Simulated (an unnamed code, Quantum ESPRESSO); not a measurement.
# Gd (Gadolinium): electron-phonon coupling

Aim: phonons of metallic Gd (Gadolinium) and how strongly they couple to the electrons.

Program: Quantum ESPRESSO 7.5. Level of theory: DFT PBE, scalar-relativistic, plane waves, PseudoDojo norm-conserving, 4f in core pseudopotentials. Results are calculated unless marked as measured.

### 1. The starting structure

The structure is hexagonal, space group P6_3/mmc (No. 194). Conventional cell: a = 3.636 Å, b = 3.636 Å, c = 5.783 Å, α = 90.00°, β = 90.00°, γ = 120.00°. Gd has 12 Gd at 3.57 to 3.64 Å nearest.

Coordinates:

```cif
data_structure
_symmetry_space_group_name_H-M 'P 1'
_symmetry_Int_Tables_number 1
_cell_length_a 3.6360
_cell_length_b 3.6360
_cell_length_c 5.7826
_cell_angle_alpha 90.000
_cell_angle_beta 90.000
_cell_angle_gamma 120.000
_cell_volume 66.21
loop_
_atom_site_label
_atom_site_type_symbol
_atom_site_fract_x
_atom_site_fract_y
_atom_site_fract_z
_atom_site_occupancy
Gd1 Gd 0.33333 0.66667 0.25000 1
Gd2 Gd 0.66667 0.33333 0.75000 1
```

### 2. A probe with smearing

A cheap run with smearing and empty bands tells whether the crystal has a gap, which decides between fixed occupations and smearing later on.

File probe.in:

```
&CONTROL
  calculation = 'scf'
  prefix      = 'x'
  outdir      = './tmp'
  pseudo_dir  = './pseudo'
  tprnfor     = .true.
  tstress     = .true.
  verbosity   = 'high'
/
&SYSTEM
  ibrav       = 4
  celldm(1)   = 6.87104419
  celldm(3)   = 1.59037404
  nat         = 2
  ntyp        = 1
  ecutwfc     = 44.0
  occupations = 'smearing'
  smearing    = 'gaussian'
  degauss     = 0.01
/
&ELECTRONS
  conv_thr         = 1.0d-07
  mixing_beta      = 0.7
  electron_maxstep = 100
/
ATOMIC_SPECIES
 Gd    157.2500  Gd.upf
ATOMIC_POSITIONS crystal
 Gd     0.333333333   0.666666667   0.250000000
 Gd     0.666666667   0.333333333   0.750000000
K_POINTS automatic
 6 6 4 0 0 0
```

Launch:

```bash
$ OMP_NUM_THREADS=1 mpirun -n 8 pw.x -nk 8 -in probe.in > probe.out
```

The log of the run:

```text
[banners, grids, parts of the stress and lines that vanish by symmetry left out]
Program PWSCF v.7.5
     bravais-lattice index     =            4
     lattice parameter (alat)  =       6.8710  a.u.
[...]
kinetic-energy cutoff     =      44.0000  Ry
     charge density cutoff     =     176.0000  Ry
     scf convergence threshold =      1.0E-07
[...]
Exchange-correlation= PBE
                           (   1   4   3   4   0   0   0)
[...]
24 Sym. Ops., with inversion, found (12 have fractional translation)
[...]
(     0          1          0      )
                  (     0          0          1      )
[...]
(  0.0000000  1.0000000  0.0000000 )
                  (  0.0000000  0.0000000  1.0000000 )
[...]
(     0         -1          0      )       (  0.0000000 )
[...]
(  0.0000000  0.0000000  1.0000000 )
[...]
(    -1          0          0      )
                  (     0          0          1      )
[...]
( -0.8660254 -0.5000000  0.0000000 )
                  (  0.0000000  0.0000000  1.0000000 )
[...]
number of k points=    21  Gaussian smearing, width (Ry)=  0.0100
[...]
End of self-consistent calculation
[...]
the Fermi energy is    10.2614 ev
!    total energy              =    -166.42273601 Ry
[...]
convergence has been achieved in   5 iterations
[...]
atom    1 type  1   force =    -0.00000000   -0.00000000    0.00000000
     atom    2 type  1   force =     0.00000000    0.00000000    0.00000000
[...]
Total force =     0.000000     Total SCF correction =     0.000000
[...]
total   stress  (Ry/bohr**3)                   (kbar)     P=       -6.59
[...]
XML data file, charge density, pseudopotentials, collected wavefunctions

   JOB DONE.
```

Wall time 4 s (8 MPI ranks of Intel Xeon at 2.70GHz, shared host).

Read from the output:

```yaml
volume_per_atom: 33.10 Å³
pressure: -0.6593 GPa
gap_on_the_k_mesh: 0 eV
```

No gap opens on this mesh, so smearing is kept; the start stands at -0.66 GPa.

### 3. Relaxing the cell and atoms

Frequencies change by per cents with a per cent of volume, so the structure is first brought to rest at this level of theory.

File relax.in:

```
&CONTROL
  calculation   = 'vc-relax'
  prefix        = 'x'
  outdir        = './tmp'
  pseudo_dir    = './pseudo'
  tprnfor       = .true.
  tstress       = .true.
  forc_conv_thr = 2.0d-05
  etot_conv_thr = 1.0d-07
  nstep         = 40
/
&SYSTEM
  ibrav       = 4
  celldm(1)   = 6.87104419
  celldm(3)   = 1.59037404
  nat         = 2
  ntyp        = 1
  ecutwfc     = 44.0
  occupations = 'smearing'
  smearing    = 'mv'
  degauss     = 0.02
/
&ELECTRONS
  conv_thr         = 1.0d-11
  mixing_beta      = 0.7
  electron_maxstep = 100
/
&IONS
/
&CELL
  press_conv_thr = 0.2
/
ATOMIC_SPECIES
 Gd    157.2500  Gd.upf
ATOMIC_POSITIONS crystal
 Gd     0.333333333   0.666666667   0.250000000
 Gd     0.666666667   0.333333333   0.750000000
K_POINTS automatic
 12 12 6 0 0 0
```

Launch:

```bash
$ OMP_NUM_THREADS=1 mpirun -n 8 pw.x -nk 8 -in relax.in > relax.out
```

The log of the run:

```text
[banners, grids, parts of the stress and lines that vanish by symmetry left out]
[banner, memory and clock lines left out]
Program PWSCF v.7.5

[...]
kinetic-energy cutoff     =      44.0000  Ry
     charge density cutoff     =     176.0000  Ry
     scf convergence threshold =      1.0E-11
[...]
energy convergence thresh.=      1.0E-07
     force convergence thresh. =      2.0E-05
     press convergence thresh. =      2.0E-01
     Exchange-correlation= PBE
                           (   1   4   3   4   0   0   0)
[...]
24 Sym. Ops., with inversion, found (12 have fractional translation)
[...]
number of k points=    76  Marzari-Vanderbilt smearing, width (Ry)=  0.0200
[...]
c_bands:  1 eigenvalues not converged
[...]
End of self-consistent calculation
[...]
the Fermi energy is    10.2361 ev
!    total energy              =    -166.42170180 Ry
[...]
convergence has been achieved in   9 iterations
[...]
atom    1 type  1   force =     0.00000000    0.00000000    0.00000000
     atom    2 type  1   force =     0.00000000    0.00000000    0.00000000
     Total force =     0.000000     Total SCF correction =     0.000000
[...]
total   stress  (Ry/bohr**3)                   (kbar)     P=       -8.46
[...]
number of bfgs steps    =   0
[...]
CELL_PARAMETERS (alat=  6.87104419)
[...]
ATOMIC_POSITIONS (crystal)
Gd               0.3333333330        0.6666666670        0.2500000000
Gd               0.6666666670        0.3333333330        0.7500000000
[...]
New effective cutoffs (rho, wfc):  176.58   44.18
[...]
End of self-consistent calculation
[...]
the Fermi energy is    10.2881 ev
!    total energy              =    -166.42181212 Ry
[...]
convergence has been achieved in   5 iterations
[...]
atom    1 type  1   force =    -0.00000000   -0.00000000    0.00000000
     atom    2 type  1   force =     0.00000000    0.00000000    0.00000000
     Total force =     0.000000     Total SCF correction =     0.000000
[...]
total   stress  (Ry/bohr**3)                   (kbar)     P=       -6.71
[...]
number of bfgs steps    =   1
[...]
WARNING: bfgs curvature condition failed, Theta= 0.999
[...]
CELL_PARAMETERS (alat=  6.87104419)
[...]
ATOMIC_POSITIONS (crystal)
Gd               0.3333333330        0.6666666670        0.2500000000
Gd               0.6666666670        0.3333333330        0.7500000000
[...]
New effective cutoffs (rho, wfc):  177.60   44.44
[...]
End of self-consistent calculation
[...]
the Fermi energy is    10.3636 ev
!    total energy              =    -166.42192967 Ry
[...]
convergence has been achieved in   6 iterations
[...]
atom    1 type  1   force =     0.00000000    0.00000000    0.00000000
     atom    2 type  1   force =    -0.00000000   -0.00000000   -0.00000000
     Total force =     0.000000     Total SCF correction =     0.000000
[...]
total   stress  (Ry/bohr**3)                   (kbar)     P=       -4.15
[...]
number of bfgs steps    =   2
[...]
CELL_PARAMETERS (alat=  6.87104419)
[...]
ATOMIC_POSITIONS (crystal)
[...]
New effective cutoffs (rho, wfc):  179.14   44.86
[...]
convergence has been achieved in   6 iterations
[...]
atom    1 type  1   force =     0.00000000    0.00000000    0.00000000
     atom    2 type  1   force =     0.00000000    0.00000000    0.00000000
     Total force =     0.000000     Total SCF correction =     0.000000
[...]
total   stress  (Ry/bohr**3)                   (kbar)     P=        0.55
[...]
number of bfgs steps    =   6
[...]
the Fermi energy is    10.4884 ev
!    total energy              =    -166.42202080 Ry
[...]
convergence has been achieved in   6 iterations
[...]
atom    1 type  1   force =     0.00000000    0.00000000   -0.00000000
     atom    2 type  1   force =    -0.00000000   -0.00000000    0.00000000
     Total force =     0.000000     Total SCF correction =     0.000000
[...]
total   stress  (Ry/bohr**3)                   (kbar)     P=        0.30
[...]
number of bfgs steps    =   7
[...]
New effective cutoffs (rho, wfc):  180.13   45.17
[...]
the Fermi energy is    10.4813 ev
!    total energy              =    -166.42202120 Ry
[...]
convergence has been achieved in   6 iterations
[...]
atom    1 type  1   force =    -0.00000000   -0.00000000    0.00000000
     atom    2 type  1   force =     0.00000000    0.00000000   -0.00000000
     Total force =     0.000000     Total SCF correction =     0.000000
[...]
total   stress  (Ry/bohr**3)                   (kbar)     P=        0.08
[...]
number of bfgs steps    =   8
[...]
CELL_PARAMETERS (alat=  6.87104419)
[...]
ATOMIC_POSITIONS (crystal)
[...]
New effective cutoffs (rho, wfc):  180.10   45.16
[...]
End of self-consistent calculation
[...]
the Fermi energy is    10.4794 ev
!    total energy              =    -166.42202122 Ry
[...]
convergence has been achieved in   4 iterations
[...]
atom    1 type  1   force =    -0.00000000   -0.00000000    0.00000000
     atom    2 type  1   force =     0.00000000    0.00000000   -0.00000000
     Total force =     0.000000     Total SCF correction =     0.000000
[...]
total   stress  (Ry/bohr**3)                   (kbar)     P=        0.02
[...]
bfgs converged in  10 scf cycles and   9 bfgs steps
[...]
End of BFGS Geometry Optimization
     Final enthalpy           =    -166.4220212230 Ry
     File ./tmp/x.bfgs deleted, as requested
[...]
CELL_PARAMETERS (alat=  6.87104419)
[...]
ATOMIC_POSITIONS (crystal)
Gd               0.3333333330        0.6666666670        0.2500000000
Gd               0.6666666670        0.3333333330        0.7500000000
[...]
Final scf calculation at the relaxed structure.
[...]
kinetic-energy cutoff     =      44.0000  Ry
     charge density cutoff     =     176.0000  Ry
     scf convergence threshold =      1.0E-13
[...]
press convergence thresh. =      2.0E-01
     Exchange-correlation= PBE
                           (   1   4   3   4   0   0   0)
[...]
24 Sym. Ops., with inversion, found (12 have fractional translation)
[...]
number of k points=    76  Marzari-Vanderbilt smearing, width (Ry)=  0.0200
[...]
c_bands:  4 eigenvalues not converged
     c_bands:  3 eigenvalues not converged
     c_bands:  4 eigenvalues not converged
     c_bands:  4 eigenvalues not converged
     c_bands:  3 eigenvalues not converged
     c_bands:  1 eigenvalues not converged
     c_bands:  1 eigenvalues not converged
[...]
End of self-consistent calculation
[...]
the Fermi energy is    10.4794 ev
!    total energy              =    -166.42190640 Ry
[...]
convergence has been achieved in  11 iterations
[...]
atom    1 type  1   force =    -0.00000000    0.00000000    0.00000000
     atom    2 type  1   force =     0.00000000   -0.00000000   -0.00000000
     Total force =     0.000000     Total SCF correction =     0.000000
[...]
total   stress  (Ry/bohr**3)                   (kbar)     P=       -0.49
[...]
XML data file, charge density, pseudopotentials, collected wavefunctions
```

Elapsed: 73 s, on 8 MPI ranks.

Step by step:

```csv
step,energy less that of the first step (eV),largest force (eV/Å),pressure (GPa),volume (Å³)
1,0.0000,0.0000,-0.85,66.21
2,-0.0015,0.0000,-0.67,65.92
3,-0.0031,0.0000,-0.42,65.51
4,-0.0042,0.0000,-0.04,64.93
5,-0.0042,0.0000,0.04,64.81
6,-0.0043,0.0000,0.06,64.79
7,-0.0043,0.0000,0.06,64.79
8,-0.0043,0.0000,0.03,64.84
9,-0.0043,0.0000,0.01,64.87
10,-0.0043,0.0000,0.00,64.88
11,-0.0028,0.0000,-0.05,64.88
```

| conventional cell, symmetrised | before | after | change |
| --- | --- | --- | --- |
| a (Å) | 3.636 | 3.624 | -0.3 % |
| b (Å) | 3.636 | 3.624 | -0.3 % |
| c (Å) | 5.783 | 5.705 | -1.3 % |
| volume (Å³/atom) | 33.10 | 32.44 | -2.0 % |

Final coordinates:

```xyz
2
Lattice="3.6239 0.0000 0.0000 -1.8120 3.1384 0.0000 0.0000 0.0000 5.7049" Properties=species:S:1:pos:R:3 pbc="T T T"
Gd    0.0000    2.0923    1.4262
Gd    1.8120    1.0461    4.2787
```

The last row of the table of steps is pw.x's closing run on a basis chosen anew for the final cell, so its energy can jump.

Numbers from this step:

```
volume per atom : 32.44 Å³
pressure        : -0.04900 GPa
```

The volume changes by -2.0 % from the cell with which this run began.

### 4. Ground state

Perturbation theory inherits every error of the wavefunctions, so the threshold is set near the limit of the arithmetic. Smearing stays on, as the first look found no gap above 0.3 eV.

File scf.in:

```
&CONTROL
  calculation = 'scf'
  prefix      = 'x'
  outdir      = './tmp'
  pseudo_dir  = './pseudo'
  tprnfor     = .true.
  tstress     = .true.
/
&SYSTEM
  ibrav       = 4
  celldm(1)   = 6.84821298
  celldm(3)   = 1.57423456
  nat         = 2
  ntyp        = 1
  ecutwfc     = 44.0
  occupations = 'smearing'
  smearing    = 'mv'
  degauss     = 0.02
/
&ELECTRONS
  conv_thr         = 1.0d-12
  mixing_beta      = 0.7
  electron_maxstep = 100
/
ATOMIC_SPECIES
 Gd    157.2500  Gd.upf
ATOMIC_POSITIONS crystal
 Gd     0.333333333   0.666666667   0.250000000
 Gd     0.666666667   0.333333333   0.750000000
K_POINTS automatic
 12 12 6 0 0 0
```

Launch:

```bash
$ OMP_NUM_THREADS=1 mpirun -n 8 pw.x -nk 8 -in scf.in > scf.out
```

The log of the run:

```text
[banners, grids, parts of the stress and lines that vanish by symmetry left out]
[banner, memory and clock lines left out]
Program PWSCF v.7.5

[...]
kinetic-energy cutoff     =      44.0000  Ry
     charge density cutoff     =     176.0000  Ry
     scf convergence threshold =      1.0E-12
[...]
Exchange-correlation= PBE
                           (   1   4   3   4   0   0   0)
[...]
24 Sym. Ops., with inversion, found (12 have fractional translation)
[...]
number of k points=    76  Marzari-Vanderbilt smearing, width (Ry)=  0.0200
[...]
c_bands:  2 eigenvalues not converged
[...]
c_bands:  3 eigenvalues not converged
[...]
End of self-consistent calculation
[...]
the Fermi energy is    10.4794 ev
!    total energy              =    -166.42190640 Ry
[...]
convergence has been achieved in   9 iterations
[...]
atom    1 type  1   force =     0.00000000    0.00000000    0.00000000
     atom    2 type  1   force =     0.00000000    0.00000000    0.00000000
     Total force =     0.000000     Total SCF correction =     0.000000
[...]
total   stress  (Ry/bohr**3)                   (kbar)     P=       -0.49
[...]
XML data file, charge density, pseudopotentials, collected wavefunctions
```

It took 10 s on 8 MPI ranks; 80 s of CPU time.

The cell stands at -0.049 GPa, close enough for phonons.

### 5. Levels on a dense mesh

The coupling is a sum over pairs of states at the Fermi level and needs a much denser mesh than the density does.

scf_fit.in, as its differences from scf.in of step 4:

```diff
@@ -18,5 +18,6 @@
   degauss     = 0.02
+  la2F        = .true.
 /
 &ELECTRONS
-  conv_thr         = 1.0d-12
+  conv_thr         = 1.0d-10
   mixing_beta      = 0.7
@@ -30,2 +31,2 @@
 K_POINTS automatic
- 12 12 6 0 0 0
+ 24 24 12 0 0 0
```

Launch:

```bash
$ OMP_NUM_THREADS=1 mpirun -n 8 pw.x -nk 8 -in scf_fit.in > scf_fit.out
```

The log of the run:

```text
[banners, grids, parts of the stress and lines that vanish by symmetry left out]
[banner, memory and clock lines left out]
Program PWSCF v.7.5

[...]
kinetic-energy cutoff     =      44.0000  Ry
     charge density cutoff     =     176.0000  Ry
     scf convergence threshold =      1.0E-10
[...]
Exchange-correlation= PBE
                           (   1   4   3   4   0   0   0)
[...]
24 Sym. Ops., with inversion, found (12 have fractional translation)
[...]
number of k points=   427  Marzari-Vanderbilt smearing, width (Ry)=  0.0200
[...]
c_bands:  1 eigenvalues not converged
     c_bands:  1 eigenvalues not converged
     c_bands:  2 eigenvalues not converged
     c_bands:  1 eigenvalues not converged
     c_bands:  1 eigenvalues not converged
     c_bands:  2 eigenvalues not converged
[...]
c_bands:  1 eigenvalues not converged
[...]
c_bands:  1 eigenvalues not converged
[...]
End of self-consistent calculation
[...]
the Fermi energy is    10.4743 ev
!    total energy              =    -166.42183764 Ry
[...]
convergence has been achieved in   7 iterations
[...]
atom    1 type  1   force =     0.00000000    0.00000000    0.00000000
     atom    2 type  1   force =    -0.00000000   -0.00000000    0.00000000
     Total force =     0.000000     Total SCF correction =     0.000000
[...]
total   stress  (Ry/bohr**3)                   (kbar)     P=       -0.53
[...]
XML data file, charge density, pseudopotentials, collected wavefunctions
```

Run time: 46 s. Hardware: 8 MPI ranks; 6.1 min of CPU time.

This step gave:

```yaml
pressure: -0.05300 GPa
```

### 6. Self-consistent run for the response

The run on the dense mesh left its levels for the electron-phonon sums; ph.x needs the ground state on the coarse mesh, so pw.x runs once more in the same folder.

scf.in is that of step 4.

Launch:

```bash
$ OMP_NUM_THREADS=1 mpirun -n 8 pw.x -nk 8 -in scf.in > scf.out
```

The log of the run:

```text
[banners, grids, parts of the stress and lines that vanish by symmetry left out]
[banner, memory and clock lines left out]
Program PWSCF v.7.5

[...]
kinetic-energy cutoff     =      44.0000  Ry
     charge density cutoff     =     176.0000  Ry
     scf convergence threshold =      1.0E-12
[...]
Exchange-correlation= PBE
                           (   1   4   3   4   0   0   0)
[...]
24 Sym. Ops., with inversion, found (12 have fractional translation)
[...]
number of k points=    76  Marzari-Vanderbilt smearing, width (Ry)=  0.0200
[...]
c_bands:  2 eigenvalues not converged
[...]
c_bands:  3 eigenvalues not converged
[...]
End of self-consistent calculation
[...]
the Fermi energy is    10.4794 ev
!    total energy              =    -166.42190640 Ry
[...]
convergence has been achieved in   9 iterations
[...]
atom    1 type  1   force =     0.00000000    0.00000000    0.00000000
     atom    2 type  1   force =    -0.00000000   -0.00000000    0.00000000
     Total force =     0.000000     Total SCF correction =     0.000000
[...]
total   stress  (Ry/bohr**3)                   (kbar)     P=       -0.49
[...]
XML data file, charge density, pseudopotentials, collected wavefunctions
```

Run time: 13 s. Hardware: 8 MPI ranks.

Read from the output:

```
pressure : -0.04900 GPa
```

(Part 1 of 4 ends here.)

[Host names and launcher messages were left out of these logs when they were recorded.]

[Logs are printed without paths, hosts, clocks, repeated set-up lines and the standing remarks that a program may print on its own settings, such as how far it seeks lower states.]

[Hosts, paths, dates, database ids (printed as entryN), source tags and the programs' standing remarks are cut or masked in the printed files.]
